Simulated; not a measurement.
## The valence band of MoTe2 as photoemission sees it

What would valence photoemission of MoTe2 look like, and what sets its shape?

Main program and level: unnamed code; DFT, PBEsol, plane-wave PAW, default files, scalar-relativistic, in the first sound run; inputs show where later runs differ.

The experiments to compare with:

For MoTe2, 2H (alpha) (um-thick flakes cleaved in ultrahigh vacuum, 77 K), “Surface transport and band gap structure of exfoliated 2H-MoTe2 crystals” (2014, arxiv:1407.1219) gives, by scanning tunneling spectroscopy: band gap (smallest (indirect) quasiparticle gap from STS band onsets) 0.96 ± 0.02 eV [Surface tunneling gap from averaged dI/dV curve, with band onsets linearly extrapolated …].

Report form: the programs' logs are mostly left out.

## (1) The structure

It takes space group P6_3/mmc (No. 194, hexagonal). Conventional cell: a = 3.518 Å, b = 3.518 Å, c = 13.974 Å, α = 90.00°, β = 90.00°, γ = 120.00°. Nearest to Te lie 3 Mo at 2.72 Å. Mo has 6 Te at 2.72 Å nearest. Farther neighbours and most contacts between anions are not listed.

## (2) The base run

The base run gives the projected DOS, from which the spectra are built. The DOS is taken on a denser mesh than the density.

input.yaml reads:

```yaml
crystal:
  lattice:
    - [3.5182, 0.0, 0.0]
    - [-1.7591, 3.0468505756, 0.0]
    - [0.0, 0.0, 13.9736]
  atoms:
    - { symbol: Te, position: [0.6666666667, 0.3333333333, 0.379] }
    - { symbol: Te, position: [0.3333333333, 0.6666666667, 0.879] }
    - { symbol: Te, position: [0.6666666667, 0.3333333333, 0.121] }
    - { symbol: Te, position: [0.3333333333, 0.6666666667, 0.621] }
    - { symbol: Mo, position: [0.6666666667, 0.3333333333, 0.75] }
    - { symbol: Mo, position: [0.3333333333, 0.6666666667, 0.25] }
kpoints:
  mp_grid: { grid: [12, 12, 2] }
  band_path:
    path:
      - [[0.0, 0.0, 0.0], [0.5, 0.0, 0.0], [0.333333, 0.333333, 0.0], [0.0, 0.0, 0.0], [0.0, 0.0, 0.5], [0.5, 0.0, 0.5], [0.333333, 0.333333, 0.5], [0.0, 0.0, 0.5]]
      - [[0.5, 0.0, 0.5], [0.5, 0.0, 0.0]]
      - [[0.333333, 0.333333, 0.5], [0.333333, 0.333333, 0.0]]
    npoints: 10
scf:
  occupations: { method: fermi_dirac, width: 0.02 }
  n_extra_bands: 16
hamiltonian:
  xc: pbesol
  pseudopotentials: { kind: paw }
output:
  forces: true
  stress: true
  dos:
    projected: true
    de: 0.05
    e_range: [-30, 12]
    nscf_kmesh: { grid: [18, 18, 4] }
  fatbands: true
```

Run with:

```bash
dft run input.yaml --threads 4 --pin off --max-ram 8192MiB --backend cpu --events-out ev --progress --plain --runs-dir out
```

Wall time 26 s (4 threads of Arm Neoverse V2, shared host); peak memory 0.8 GiB; 1.7 min of CPU time.

Numbers from this step:

| Quantity | Value |
| --- | --- |
| free energy | -37402.7092 eV |
| Fermi energy | 12.68 eV |
| symmetry operations | 24 |
| pressure | -1.104 GPa |
| gap on the k-mesh | 0.7370 eV |
| zero of energy | valence-band maximum |
| share of occupied states in no projected shell | 0.011 of the occupied states in the window |
| gap on the path | 0.6851 eV |
| least direct gap on the path | 1.038 eV |
| valence top on path | 0 eV |

The electronic bands at the labelled points (eV, zero at the valence-band maximum; v1 is the highest filled band, c1 the lowest empty one):

| point | v4 | v3 | v2 | v1 | c1 | c2 | c3 | c4 |
| --- | --- | --- | --- | --- | --- | --- | --- | --- |
| Γ | -1.02 | -1.02 | -0.32 | 0.00 | 2.90 | 2.90 | 3.04 | 3.04 |
| halfway | -1.15 | -1.10 | -0.91 | -0.83 | 1.17 | 1.77 | 1.87 | 1.92 |
| M | -1.03 | -0.97 | -0.60 | -0.31 | 1.26 | 1.32 | 1.44 | 1.78 |
| halfway | -1.94 | -1.63 | -0.53 | -0.27 | 1.18 | 1.31 | 1.74 | 1.78 |
| K | -1.83 | -1.83 | -0.32 | -0.08 | 0.96 | 0.96 | 1.13 | 2.17 |
| halfway | -1.10 | -0.83 | -0.82 | -0.68 | 0.80 | 1.56 | 1.56 | 1.59 |
| Γ | -1.02 | -1.02 | -0.32 | 0.00 | 2.90 | 2.90 | 3.04 | 3.04 |
| halfway | -1.02 | -1.02 | -0.20 | -0.02 | 2.91 | 2.91 | 2.99 | 2.99 |
| A | -1.03 | -1.03 | -0.08 | -0.08 | 2.94 | 2.94 | 2.94 | 2.94 |
| halfway | -1.18 | -1.18 | -0.89 | -0.89 | 1.45 | 1.45 | 2.00 | 2.00 |
| L | -0.98 | -0.98 | -0.46 | -0.46 | 1.29 | 1.29 | 1.63 | 1.63 |
| halfway | -1.88 | -1.88 | -0.40 | -0.40 | 1.26 | 1.26 | 1.79 | 1.79 |
| H | -1.99 | -1.99 | -0.22 | -0.22 | 0.97 | 0.97 | 1.61 | 1.61 |
| halfway | -1.08 | -1.08 | -0.73 | -0.73 | 1.10 | 1.10 | 1.71 | 1.71 |
| A | -1.03 | -1.03 | -0.08 | -0.08 | 2.94 | 2.94 | 2.94 | 2.94 |
| jump to L | -0.98 | -0.98 | -0.46 | -0.46 | 1.29 | 1.29 | 1.63 | 1.63 |
| halfway | -1.01 | -0.97 | -0.56 | -0.36 | 1.27 | 1.31 | 1.50 | 1.74 |
| M | -1.03 | -0.97 | -0.60 | -0.31 | 1.26 | 1.32 | 1.44 | 1.78 |
| jump to H | -1.99 | -1.99 | -0.22 | -0.22 | 0.97 | 0.97 | 1.61 | 1.61 |
| halfway | -1.90 | -1.90 | -0.30 | -0.13 | 0.97 | 0.97 | 1.27 | 1.98 |
| K | -1.83 | -1.83 | -0.32 | -0.08 | 0.96 | 0.96 | 1.13 | 2.17 |

Of the projections kept (Te s, Te p, Mo s, Mo d, not projected), the largest for each band there; the rest of the weight can lie on other orbitals:

```
point         v4         v3         v2         v1         c1         c2         c3         c4
    Γ  Mo d 0.78  Mo d 0.78  Te p 0.97  Mo d 0.65  Te p 0.77  Te p 0.77  Te p 0.78  Te p 0.78
    M  Mo d 0.46  Mo d 0.64  Te p 0.89  Te p 0.84  Mo d 0.91  Mo d 0.87  Mo d 0.79  Mo d 0.77
    K  Te p 0.59  Te p 0.59  Mo d 0.84  Mo d 0.83  Mo d 0.81  Mo d 0.81  Mo d 0.54  Mo d 0.53
    Γ  Mo d 0.78  Mo d 0.78  Te p 0.97  Mo d 0.65  Te p 0.77  Te p 0.77  Te p 0.78  Te p 0.78
    A  Mo d 0.77  Mo d 0.77  Mo d 0.51  Mo d 0.51  Te p 0.77  Te p 0.77  Te p 0.77  Te p 0.77
    L  Mo d 0.56  Mo d 0.56  Te p 0.86  Te p 0.86  Mo d 0.89  Mo d 0.89  Mo d 0.78  Mo d 0.78
```

The DOS has structure finer than the step of the table below, so its rows give means over 1 eV, whole bins alone (the curve runs from -14.5 to 6.86 eV). Peaks (eV: height): total -4.8: 8.33, -1.6: 8.40, -1.4: 9.20, 1.6: 11.2; Te 5p -4.8: 6.04, -1.8: 4.67, -1.4: 4.45, 3.2: 3.97; Mo 4d -1.4: 4.38, -1.0: 4.72, -0.5: 4.24, 1.6: 7.88; Te 5s -10.6: 5.76; Mo 5s -12.6: 0.352, 1.6: 0.336, 5.0: 0.620, 6.6: 0.646.

* holds the states left over by the projection beside any projected weight of its own. The DOS by E, zero at the valence-band maximum; means over each step; values in states/eV/cell:

```csv
E (eV),total,Te 5p,Mo 4d,Te 5s,Mo 5s,Mo 5p*,Te 4d
-14,0,0,0,0,0,0,0
-13,0.439,0.0131,0.00311,0.273,0.148,6.8e-4,1.4e-5
-12,1.92,0.120,0.0493,1.46,0.282,0.0127,1.6e-4
-11,4.97,0.216,0.440,4.13,0.151,0.0345,5.7e-4
-10,0.664,0.00681,0.101,0.555,4.1e-4,0.00131,4.1e-5
-9,0,0,0,0,0,0,0
-8,0,0,0,0,0,0,0
-7,0,0,0,0,0,0,0
-6,0.422,0.311,0.0591,0.0106,0.0379,0.00363,1.1e-4
-5,4.57,3.23,0.988,0.105,0.194,0.0492,0.00192
-4,3.69,2.42,0.929,0.176,0.110,0.0514,0.00174
-3,5.41,3.17,1.83,0.219,0.104,0.0896,0.00311
-2,6.11,3.19,2.61,0.158,0.0386,0.111,0.00327
-1,6.12,2.72,3.13,0.0847,0.0434,0.142,0.00281
0,1.68,0.695,0.898,0.0289,0.0188,0.0348,4.0e-4
1,3.49,0.827,2.44,0.0634,0.0541,0.110,0.00125
2,6.63,2.45,3.65,0.154,0.0930,0.281,0.00273
3,4.24,2.27,1.57,0.131,0.0279,0.236,0.00160
4,2.24,0.872,0.666,0.0773,0.311,0.317,8.0e-4
5,1.59,0.197,0.0867,0.0240,0.499,0.779,6.5e-4
6,2.52,0.205,0.0633,0.0767,0.419,1.75,4.2e-4
```

Sums over each group's atoms; a table of it gives point samples, which can step over narrow peaks. Table of DOS of the group by E, zero at the valence-band maximum; values in states/eV:

```csv
E (eV),Te1: Te 5p,Mo5: Mo 4d,Te1: Te 5s,Mo5: Mo 5s,Te1: Te 4d
-14,0,0,0,0,0
-13,0.00471,0.00166,0.186,0.110,6.2e-6
-12,0.112,0.0359,1.35,0.281,1.4e-4
-11,0.249,0.401,4.28,0.179,6.2e-4
-10,0,0,0,0,0
-9,0,0,0,0,0
-8,0,0,0,0,0
-7,0,0,0,0,0
-6,0.0330,0.00633,0.00125,0.00402,9.2e-6
-5,3.57,1.03,0.113,0.248,0.00221
-4,1.78,0.635,0.140,0.101,0.00123
-3,2.68,1.40,0.174,0.0889,0.00246
-2,2.95,2.33,0.173,0.0368,0.00290
-1,2.18,2.78,0.0538,0.0290,0.00300
0,0.369,0.296,0.0265,0.00457,1.8e-4
1,0.735,2.13,0.0693,0.0516,0.00117
2,2.19,2.62,0.137,0.0490,0.00228
3,2.26,1.50,0.126,0.0163,0.00152
4,0.757,0.611,0.0821,0.287,6.4e-4
5,0.219,0.0983,0.0252,0.547,7.1e-4
6,0.193,0.0597,0.0652,0.384,4.0e-4
```

This run's widths, added to any smearing of the DOS itself: Gaussian 0.6 eV, Lorentzian 0.1 eV plus 0.08 an eV of depth. The intensity by binding energy, zero at the valence-band maximum; values in % of the maximum within 13 eV:

```
binding energy (eV)  21.2 eV  40.8 eV  1486.7 eV  5414.7 eV
               -1.0     2.05     2.06       2.20       1.88
               -0.5     4.39     4.57       4.49       3.56
                0.0     25.7     28.2       24.9       17.7
                0.5     76.0     85.1       71.9       48.4
                1.0     87.0     93.8       83.5       59.1
                1.5     99.8     99.7       99.4       77.9
                2.0     84.9     83.4       86.0       69.4
                2.5     73.5     71.3       75.0       61.5
                3.0     67.3     59.4       72.4       65.8
                3.5     60.7     49.5       68.1       66.3
                4.0     47.7     36.9       53.9       53.7
                4.5     50.7     37.7       56.7       56.6
                5.0     46.3     32.9       52.3       53.5
                5.5     24.4     16.5       28.5       30.3
                6.0     9.59     6.61       11.8       12.9
                6.5     4.01     3.01       5.53       6.44
                7.0     2.34     1.92       3.90       4.94
                7.5     1.66     1.50       3.52       4.87
                8.0     1.34     1.36       3.77       5.61
                8.5     1.21     1.42       4.65       7.34
                9.0     1.30     1.78       6.70       11.0
                9.5     1.80     2.85       11.7       19.7
               10.0     3.42     5.90       25.3       42.9
               10.5     5.94     10.8       48.6       83.3
               11.0     5.63     11.4       57.4       99.4
               11.5        -     8.11       46.6       81.5
               12.0        -     4.97       32.0       56.4
               12.5        -     2.94       20.1       35.6
               13.0        -     1.75       11.7       20.7
               13.5        -     1.06       6.56       11.5
               14.0        -    0.716       3.99       6.92
               14.5        -    0.529       2.72       4.67
```

Maxima picked by a test of local sharpness, so broad peaks and shoulders can be missing; peaks within 0.45 eV of a curve's cut are left out. Valence peaks, by row:

```csv
photon energy (eV),binding energy (eV),height (% of the maximum within 13 eV),main shell,its share (%)
21.2,10.71,6.349,Mo 4d,78.13
21.2,4.71,52.64,Te 5p,63.34
21.2,1.51,100,Mo 4d,58.63
40.8,10.81,11.94,Mo 4d,68.12
40.8,4.66,38.58,Mo 4d,75.31
40.8,1.46,100,Mo 4d,88.41
1487,10.91,57.9,Te 5s,88.19
1487,4.71,58.92,Te 5p,68.01
1487,1.56,100,Te 5p,49.99
5415,10.91,100,Te 5s,95.46
5415,4.71,59.19,Te 5p,83.09
5415,3.31,67.74,Te 5p,76.2
5415,1.61,79.38,Te 5p,77.58
```

Shapes are the site's partial DOS without matrix elements, which overweights lines from ligand s bands. Intensity, Mo L-beta2 against emission energy less the core level's binding energy, zero at the valence-band maximum; read off at these points:

emission energy less the core level's binding energy (eV), intensity, Mo L-beta2 (% of the unpolarised maximum) and a bar:
```
   -14.50        2.1 
   -14.00        2.5 
   -13.50        3.0 
   -13.00        3.8 #
   -12.50        4.8 #
   -12.00        6.3 #
   -11.50        7.9 ##
   -11.00        9.3 ##
   -10.50        9.4 ##
   -10.00        8.5 ##
    -9.50        7.5 ##
    -9.00        7.0 #
    -8.50        7.0 ##
    -8.00        7.7 ##
    -7.50        8.9 ##
    -7.00       11.0 ###
    -6.50       14.4 ####
    -6.00       19.8 #####
    -5.50       27.7 ########
    -5.00       36.9 ###########
    -4.50       45.3 #############
    -4.00       53.5 ################
    -3.50       63.6 ###################
    -3.00       74.8 ######################
    -2.50       85.8 ##########################
    -2.00       95.1 #############################
    -1.50       99.9 ##############################
    -1.44      100.0 ##############################
    -1.00       95.8 #############################
    -0.50       80.7 ########################
     0.00       56.7 #################
     0.50       36.0 ##########
     1.00       23.5 #######
```

Sums over each group's atoms; left-over states aren't shared out by site. Site centres, by row:

```csv
group,element,shell,occupied states,centre of occupied part (eV),centre up to the window's top (eV)
Te1,Te,5s,7.2,-10.29,-9.225
Te1,Te,5p,16.09,-3.106,-1.327
Te1,Te,4d,0.01415,-3.148,-1.026
Mo5,Mo,5s,1.127,-8.011,-0.2252
Mo5,Mo,4d,11.04,-2.641,-0.5494
```

Window up to 6.9 eV. Shell moments, by row:

| element | shell | occupied states an atom | centre of occupied part (eV) | rms width of occupied part (eV) | centre up to the window's top (eV) | rms width up to the window's top (eV) |
| --- | --- | --- | --- | --- | --- | --- |
| Te | 5s | 1.8 | -10.29 | 2.649 | -9.225 | 4.513 |
| Te | 5p | 4.022 | -3.106 | 1.948 | -1.327 | 3.227 |
| Mo | 5s | 0.5638 | -8.011 | 4.243 | -0.2252 | 7.028 |
| Mo | 5p* | 0.2656 | -3.12 | 2.913 | 4.72 | 3.032 |
| Mo | 4d | 5.52 | -2.641 | 2.383 | -0.5494 | 3.051 |

Shapes are the site's partial DOS without matrix elements, which overweights lines from ligand s bands. Emission peaks, by row:

| line | energy (eV) | height (%) |
| --- | --- | --- |
| Mo L-beta2 | -1.46 | 100 |

The spectra weight each projected shell by its atomic cross section (Dirac–Hartree–Slater) and angular factor, for linear light with the analyser at 10° from the polarisation. Broadening, on top of any smearing of the DOS itself: a Gaussian of 0.6 eV and a Lorentzian of 0.1 eV plus 0.08 times the binding energy (full widths), Fermi edge at 300 K. Curves are cut 10 eV under the photon energy, above any shell that the free atom's threshold puts out of reach, or at the lower edge of the window: 11.2 eV at 21.2 eV, 14.6 eV at 40.8 eV, 14.6 eV at 1486.7 eV and 14.6 eV at 5414.7 eV. A star in tables and legends marks shells that hold the states left over by the projection (1.1 % of the filled ones), a stand-in for orbitals that the files don't project on. Dipole terms alone, which is rough above 3 keV; no background, satellites or final-state effects.

How the area divides among the shells (%):

| shell | 21.2 eV | 40.8 eV | 1486.7 eV | 5414.7 eV |
| --- | --- | --- | --- | --- |
| Te 5s | 0.2 | 2.5 | 26.8 | 45.8 |
| Te 5p | 46.2 | 13.4 | 40.8 | 45.8 |
| Mo 5s | 0.0 | 0.2 | 1.1 | 1.7 |
| Mo 4d | 53.5 | 83.8 | 30.9 | 6.5 |

At this level the gap is 0.69 eV on the path.

## (3) With spin–orbit coupling

This step: DFT, PBEsol, plane-wave PAW, default files, with spin-orbit coupling.

Spin–orbit coupling splits and shifts levels of heavy atoms, so the bands are solved again with spinors.

input.yaml: that of step 2 with these lines changed.

```diff
@@ -22,6 +22,6 @@
   occupations: { method: fermi_dirac, width: 0.02 }
-  n_extra_bands: 16
+  n_extra_bands: 32
 hamiltonian:
   xc: pbesol
-  pseudopotentials: { kind: paw }
+  pseudopotentials: { kind: paw_fr }
 output:
@@ -34,2 +34,6 @@
     nscf_kmesh: { grid: [18, 18, 4] }
+    method: { smearing: { sigma: 0.08, scheme: gaussian } }
   fatbands: true
+magnetization:
+  noncollinear: true
+  spin_orbit: true
```

Run time: 8 min. Hardware: 4 threads; peak memory 2.5 GiB.

This step gave:

| Quantity | Value |
| --- | --- |
| free energy | -37415.6009 eV |
| Fermi energy | 12.69 eV |
| pressure | -1.024 GPa |
| gap on the k-mesh | 0.7204 eV |
| share of occupied states in no projected shell | 0.0111 of the occupied states in the window |
| gap on the path | 0.6701 eV |
| least direct gap on the path | 0.9726 eV |

The electronic bands at the labelled points (eV, zero at the valence-band maximum; v1 is the highest filled band, c1 the lowest empty one):

| point | v4 | v3 | v2 | v1 | c1 | c2 | c3 | c4 |
| --- | --- | --- | --- | --- | --- | --- | --- | --- |
| Γ | -0.38 | -0.38 | 0.00 | 0.00 | 2.54 | 2.54 | 2.67 | 2.67 |
| halfway | -0.91 | -0.91 | -0.78 | -0.78 | 1.15 | 1.15 | 1.69 | 1.69 |
| M | -0.59 | -0.59 | -0.33 | -0.33 | 1.23 | 1.23 | 1.29 | 1.29 |
| halfway | -0.57 | -0.57 | -0.26 | -0.26 | 1.16 | 1.16 | 1.29 | 1.29 |
| K | -0.38 | -0.38 | -0.05 | -0.05 | 0.92 | 0.92 | 0.94 | 0.94 |
| halfway | -0.80 | -0.80 | -0.60 | -0.60 | 0.79 | 0.79 | 1.52 | 1.52 |
| Γ | -0.38 | -0.38 | 0.00 | 0.00 | 2.54 | 2.54 | 2.67 | 2.67 |
| halfway | -0.24 | -0.24 | -0.02 | -0.02 | 2.55 | 2.55 | 2.63 | 2.63 |
| A | -0.10 | -0.10 | -0.10 | -0.10 | 2.58 | 2.58 | 2.58 | 2.58 |
| halfway | -0.87 | -0.87 | -0.87 | -0.87 | 1.42 | 1.42 | 1.42 | 1.42 |
| L | -0.46 | -0.46 | -0.46 | -0.46 | 1.26 | 1.26 | 1.26 | 1.26 |
| halfway | -0.51 | -0.51 | -0.32 | -0.32 | 1.24 | 1.24 | 1.24 | 1.24 |
| H | -0.34 | -0.34 | -0.14 | -0.14 | 0.93 | 0.93 | 0.96 | 0.96 |
| halfway | -0.76 | -0.76 | -0.65 | -0.65 | 1.05 | 1.05 | 1.10 | 1.10 |
| A | -0.10 | -0.10 | -0.10 | -0.10 | 2.58 | 2.58 | 2.58 | 2.58 |
| jump to L | -0.46 | -0.46 | -0.46 | -0.46 | 1.26 | 1.26 | 1.26 | 1.26 |
| halfway | -0.55 | -0.55 | -0.37 | -0.37 | 1.24 | 1.24 | 1.28 | 1.28 |
| M | -0.59 | -0.59 | -0.33 | -0.33 | 1.23 | 1.23 | 1.29 | 1.29 |
| jump to H | -0.34 | -0.34 | -0.14 | -0.14 | 0.93 | 0.93 | 0.96 | 0.96 |
| halfway | -0.36 | -0.36 | -0.09 | -0.09 | 0.92 | 0.92 | 0.96 | 0.96 |
| K | -0.38 | -0.38 | -0.05 | -0.05 | 0.92 | 0.92 | 0.94 | 0.94 |

Of the projections kept (Te s, Te p, Mo s, Mo d, not projected), the largest for each band there; the rest of the weight can lie on other orbitals:

| point | v4 | v3 | v2 | v1 | c1 | c2 | c3 | c4 |
| --- | --- | --- | --- | --- | --- | --- | --- | --- |
| Γ | Te p 0.93 | Te p 0.93 | Mo d 0.66 | Mo d 0.66 | Te p 0.73 | Te p 0.73 | Te p 0.74 | Te p 0.74 |
| M | Te p 0.86 | Te p 0.86 | Te p 0.82 | Te p 0.82 | Mo d 0.91 | Mo d 0.91 | Mo d 0.86 | Mo d 0.86 |
| K | Mo d 0.84 | Mo d 0.84 | Mo d 0.82 | Mo d 0.82 | Mo d 0.82 | Mo d 0.82 | Mo d 0.77 | Mo d 0.77 |
| Γ | Te p 0.93 | Te p 0.93 | Mo d 0.66 | Mo d 0.66 | Te p 0.73 | Te p 0.73 | Te p 0.74 | Te p 0.74 |
| A | Mo d 0.53 | Mo d 0.53 | Mo d 0.53 | Mo d 0.53 | Te p 0.73 | Te p 0.73 | Te p 0.73 | Te p 0.73 |
| L | Te p 0.84 | Te p 0.84 | Te p 0.84 | Te p 0.84 | Mo d 0.89 | Mo d 0.89 | Mo d 0.89 | Mo d 0.89 |

This run's widths, added to any smearing of the DOS itself: Gaussian 0.3 eV, Lorentzian 0.05 eV plus 0.08 an eV of depth. The intensity by binding energy, zero at the valence-band maximum; values in % of the maximum within 13 eV:

| binding energy (eV) | 21.2 eV | 100 eV | 1486.7 eV | 5950 eV |
| --- | --- | --- | --- | --- |
| -1 | 1.40 | 0.749 | 1.54 | 1.30 |
| 0 | 16.8 | 5.40 | 16.4 | 10.9 |
| 1 | 74.2 | 20.4 | 70.3 | 43.7 |
| 2 | 81.3 | 30.3 | 82.9 | 63.5 |
| 3 | 61.4 | 28.0 | 65.9 | 56.3 |
| 4 | 42.8 | 23.7 | 48.7 | 46.4 |
| 5 | 49.5 | 25.5 | 55.7 | 53.7 |
| 6 | 8.98 | 6.32 | 11.0 | 11.6 |
| 7 | 2.03 | 3.18 | 3.42 | 4.23 |
| 8 | 1.15 | 4.37 | 3.30 | 4.85 |
| 9 | 1.11 | 9.16 | 5.80 | 9.43 |
| 10 | 2.98 | 37.1 | 22.1 | 37.2 |
| 11 | 5.66 | 98.5 | 57.4 | 98.5 |
| 12 | - | 53.3 | 30.2 | 53.0 |
| 13 | - | 19.3 | 10.8 | 19.0 |
| 14 | - | 6.14 | 3.55 | 6.11 |

Maxima picked by a test of local sharpness, so broad peaks and shoulders can be missing; peaks within 0.45 eV of a curve's cut are left out. Valence peaks, by row:

| photon energy (eV) | binding energy (eV) | height (% of the maximum within 13 eV) | main shell | its share (%) |
| --- | --- | --- | --- | --- |
| 21.2 | 10.72 | 6.611 | Mo 4d | 78.38 |
| 21.2 | 4.818 | 53.69 | Te 5p | 65.05 |
| 21.2 | 3.368 | 61.18 | Te 5p | 55.82 |
| 21.2 | 2.568 | 72.54 | Mo 4d | 56.19 |
| 21.2 | 1.618 | 100 | Mo 4d | 57.98 |
| 21.2 | 0.6183 | 87.68 | Mo 4d | 68.41 |
| 100 | 10.87 | 100 | Te 5s | 97.19 |
| 100 | 4.818 | 26.81 | Te 5p | 67.22 |
| 100 | 3.468 | 32.28 | Te 5p | 55.02 |
| 100 | 1.718 | 34.71 | Te 5p | 62.4 |
| 100 | 0.5683 | 23.84 | Te 5p | 60.05 |
| 1487 | 10.87 | 58.41 | Te 5s | 88.29 |
| 1487 | 4.818 | 60.01 | Te 5p | 69.37 |
| 1487 | 3.418 | 68.31 | Te 5p | 59.96 |
| 1487 | 2.618 | 73.76 | Te 5p | 51.9 |
| 1487 | 1.618 | 100 | Te 5p | 49.91 |
| 1487 | 0.6183 | 82.99 | Mo 4d | 57.2 |
| 5950 | 10.87 | 100 | Te 5s | 95.94 |
| 5950 | 4.818 | 57.14 | Te 5p | 84.2 |
| 5950 | 3.468 | 62.48 | Te 5p | 75.89 |
| 5950 | 2.718 | 57.37 | Te 5p | 78.16 |
| 5950 | 1.668 | 73.95 | Te 5p | 78.42 |
| 5950 | 0.5683 | 51.54 | Te 5p | 74.17 |

Spectra as before, but with a recipe of its own (widths, and in some runs the light), which changes peak heights and what is resolved: Gaussian 0.3 eV, Lorentzian 0.05 eV plus 0.08 times the binding energy, linear light, analyser at 0°, Fermi edge at 300 K; some photon energies differ too.

The two runs compared:

```csv
quantity,this run,base run,difference
gap on the path (eV),0.6701,0.6851,-0.0150
least direct gap on the path (eV),0.9726,1.038,-0.0654
gap on the k-mesh (eV),0.72042,0.73700,-0.0166
```

One result that differs is the least direct gap on the path, 0.973 eV against 1.04 eV.

(Continued in part 2 of 3.)

[Logs are printed without paths, hosts, clocks, repeated set-up lines and the standing remarks that a program may print on its own settings, such as how far it seeks lower states.]

[Hosts, paths, dates, database ids (printed as entryN), source tags and the programs' standing remarks are cut or masked in the printed files.]

[Maps of the electrostatic potential energy from the program leave out the sawtooth potential of an applied field or a dipole correction, so their vacuum need not be flat; work functions include it.]

[Peak lists hold at most the 14 tallest peaks of each spectrum; further lines can be left out.]
